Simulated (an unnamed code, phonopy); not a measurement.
# EuO (Fm-3m): thermal expansion under pressure, part 2 of 2

Aim: how pressure changes the thermal expansion of EuO.

unnamed code; DFT PBE+U, scalar-relativistic, plane waves, PAW.

So far, principal linear expansion coefficients at 298 K (× 1e-6/K): step 7 (the quasi-harmonic study) 14.8.

**8. Free-energy fit**

This step: DFT PBE+U, scalar-relativistic, plane waves, PAW (phonopy 4.10.0).

This step gave:

```yaml
volume_expansion_coefficient_at_300_k: 44.29 1e-6/K
isothermal_bulk_modulus_at_300_k: 86.84 GPa
c_p_at_300_k: 23.59 J/mol-atom/K
grueneisen_parameter_at_300_k: 1.737
```

Table of energy (each curve on its own zero) by volume; values in meV/atom:

```csv
volume (Å³/atom),static,F at 0 K,F at 300 K,F at 1200 K
16.995,2.06,4.3,7.91,23.9
17.251,0,1.38,3.74,14.0
17.532,0.17,0.62,1.52,5.32
17.806,2.59,2.14,1.53,-1.3
18.085,7.14,5.78,3.54,-6.33
18.369,13.8,11.5,7.47,-9.91
```

At 2 GPa: the fit is of F + PV, and the F(V) shown holds no PV. Qha vinet, by row:

```csv
T (K),fitted volume (Å³/atom),alpha_V (1e-6/K),B_T (GPa),C_P (J/mol-atom/K),Grueneisen
100,17.11,25.38,91.89,14.35,1.664
150,17.14,33.88,90.77,18.84,1.7
200,17.17,38.84,89.53,21.29,1.717
250,17.2,42,88.21,22.7,1.728
300,17.24,44.29,86.84,23.59,1.737
350,17.28,46.16,85.41,24.21,1.747
400,17.32,47.83,83.93,24.67,1.758
450,17.36,49.4,82.4,25.04,1.77
500,17.41,50.97,80.82,25.36,1.783
550,17.45,52.56,79.18,25.65,1.796
600,17.5,54.21,77.49,25.93,1.811
650,17.55,55.96,75.75,26.2,1.827
700,17.6,57.82,73.95,26.46,1.843
750,17.65,59.83,72.1,26.74,1.861
800,17.7,62,70.18,27.03,1.88
850,17.76,64.36,68.21,27.34,1.901
900,17.82,66.96,66.18,27.67,1.922
950,17.88,69.83,64.07,28.04,1.946
1000,17.94,73.01,61.9,28.44,1.971
1050,18.01,76.56,59.66,28.89,1.998
1100,18.08,80.56,57.34,29.39,2.027
1150,18.15,85.09,54.95,29.96,2.059
```

Volume expansion coefficient against temperature; values in 1e-6/K:

```csv
temperature (K),"phonopy-qha, Vinet",unnamed code's own study
100,25.4,26.4
150,33.9,34.5
200,38.8,39.2
250,42,42.3
300,44.3,44.5
350,46.2,46.4
400,47.8,48.0
450,49.4,49.5
500,51.0,51
550,52.6,52.5
600,54.2,54.1
650,56.0,55.7
700,57.8,57.5
750,59.8,59.4
800,62,61.5
850,64.4,63.8
900,67.0,66.4
950,69.8,69.4
1000,73.0,72.8
1050,76.6,76.7
1100,80.6,81.3
1150,85.1,87.0
```

The fit gives a volume expansion of 44.3 × 10⁻⁶/K at 300 K, against 44.5 at 298 K from the study itself, whose static fit uses more cells.

**9. Relaxation under pressure, pressure 10 GPa**

This step: DFT PBE+U, scalar-relativistic, plane waves, PAW (unnamed code).

Contents of input.yaml:

```yaml
crystal:
  lattice:
    - [0.0, 2.5898715562, 2.5898715562]
    - [2.5898715562, 0.0, 2.5898715562]
    - [2.5898715562, 2.5898715562, 0.0]
  atoms:
    - { symbol: Eu, position: [0.0, 0.0, 0.0], spin: -7.45 }
    - { symbol: O, position: [0.5, 0.5, 0.5] }
kpoints:
  mp_grid: { grid: [12, 12, 12] }
hamiltonian:
  xc: pbe
  hubbard:
    sites: [{ species: Eu, l: f, u_eff: 6.0 }]
    projectors: ortho-atomic
scf:
  occupations: { method: gaussian, width: 0.01 }
  lower_state_search: "off"
output:
  forces: true
  stress: true
  eigenvalues: true
  populations: true
magnetization:
  spin_polarized: true
relax:
  adjacent_minimum: "off"
  f_tol: 0.001
  max_steps: 60
  cell: { stress_tol: 0.05, p_target: 10.0 }
```

The run is started by

```console
$ dft run input.yaml --threads 8 --pin off --max-ram 16384MiB --backend cpu --events-out ev --progress --plain --runs-dir out
```

It took 6.8 s on 8 threads of Arm Neoverse V2, shared host; peak memory 0.45 GiB.

Step by step:

```csv
step,energy less that of the first step (eV),largest force component (eV/Å),pressure (GPa),volume (Å³)
1,0.0000,0.0000,0.00,34.74
2,0.2242,0.0000,17.96,29.91
3,0.0673,0.0000,9.13,31.87
4,0.0789,0.0000,9.94,31.67
5,0.0798,0.0000,10.00,31.65
6*,0.0868,0.0000,9.72,31.65
7,0.0908,0.0000,10.00,31.58
8*,0.0910,0.0000,9.99,31.58
```

Relaxation steps marked * repeat the geometry before them on a plane-wave basis chosen anew for their cell, so energy and pressure can jump there.

Forces are held to the 48 operations that the run works with; a distortion that breaks them can't arise in this run.

```csv
"conventional cell, symmetrised",before,after,change
a (Å),5.180,5.018,-3.1 %
b (Å),5.180,5.018,-3.1 %
c (Å),5.180,5.018,-3.1 %
volume (Å³/atom),17.37,15.79,-9.1 %
```

The relaxed structure:

```cif
data_structure
_symmetry_space_group_name_H-M 'P 1'
_symmetry_Int_Tables_number 1
_cell_length_a 3.5480
_cell_length_b 3.5480
_cell_length_c 3.5480
_cell_angle_alpha 60.000
_cell_angle_beta 60.000
_cell_angle_gamma 60.000
_cell_volume 31.58
loop_
_atom_site_label
_atom_site_type_symbol
_atom_site_fract_x
_atom_site_fract_y
_atom_site_fract_z
_atom_site_occupancy
Eu1 Eu 0.00000 0.00000 0.00000 1
O2 O 0.50000 0.50000 0.50000 1
```

Numbers from this step:

| Item | Value |
| --- | --- |
| absolute magnetization | 7.203 μB |
| site moments | -6.721, 0.08779 μB |
| pressure | 9.992 GPa |
| volume per atom | 15.79 Å³/atom |
| gap on the k-mesh | 0 eV |

**10. Phonons on strained cells, pressure 10 GPa**

The study relaxes the crystal at several strains, solves the phonons on some of them and minimises the free energy at each temperature (static energy, vibrations, the electrons in a metal, and PV under a set pressure); the q-mesh sets how far the force constants reach.

input.yaml, the sections that differ from step 9:

```yaml
crystal:
  lattice:
    - [0.0, 2.5088258717, 2.5088258717]
    - [2.5088258717, 0.0, 2.5088258717]
    - [2.5088258717, 2.5088258717, 0.0]
  atoms:
    - { symbol: Eu, position: [0.0, 0.0, 0.0], spin: -7.39 }
    - { symbol: O, position: [0.5, 0.5, 0.5] }
scf:
  occupations: { method: gaussian, width: 0.01 }
  lower_state_search: "off"
  convergence: { dr2_threshold: 1.0e-10 }
output:
  eigenvalues: true
  populations: true
phonons:
  method: dfpt
  qmesh: [4, 4, 4]
  temperatures: { t_max: 1200.0, t_step: 50 }
  thermal_expansion: { pressure: 10.0 }
# kpoints, hamiltonian, magnetization: as in step 9
# relax: removed
```

Run time: 22 min. Hardware: 8 threads; peak memory 5.5 GiB.

The run was cut off at its time limit.

**11. Outcome**

| Quantity | Value |
| --- | --- |
| settings of these figures | PBE+U, 487.2 eV, k 12×12×12, q 4×4×4, 2 GPa |
| volume expansion coefficient at 298 K | 44.45 1e-6/K |
| C_P at 298 K | 23.50 J/mol-atom/K |
| entropy at 298 K | 32.45 J/mol-atom/K |
| isothermal bulk modulus at 298 K | 86.57 GPa |
| Grüneisen parameter at 298 K | 1.739 |
| volume at 298 K | 17.24 Å³/atom |
| principal linear expansion coefficients at 298 K | 14.82, 14.82, 14.82 1e-6/K |

**Reading.** Near room temperature and at 2 GPa EuO expands by 44.5 × 10⁻⁶/K in volume by PBE+U, with C_P = 23.5 J/(mol K) per mole of atoms and B_T = 86.6 GPa. Between 298.15 and 1200 K the bulk modulus falls by 42 % and the Grüneisen parameter grows; in this range the quasi-harmonic approximation, which lacks anharmonicity at fixed volume, tends to overshoot. C_P at room temperature is 94 % of the classical 3R an atom; C_V is 92 %, and the rest is expansion work. The program's search for a lower electronic state was switched off, so the magnetic state used is not shown to be the lowest. The magnetic or orbital state was not searched exhaustively and may not be the lowest.

[Logs are printed without paths, hosts, clocks, repeated set-up lines and the standing remarks that a program may print on its own settings, such as how far it seeks lower states.]

[Hosts, paths, dates, database ids (printed as entryN), source tags and the programs' standing remarks are cut or masked in the printed files.]

[A step with changed settings may run another functional than the one named; its input shows which.]
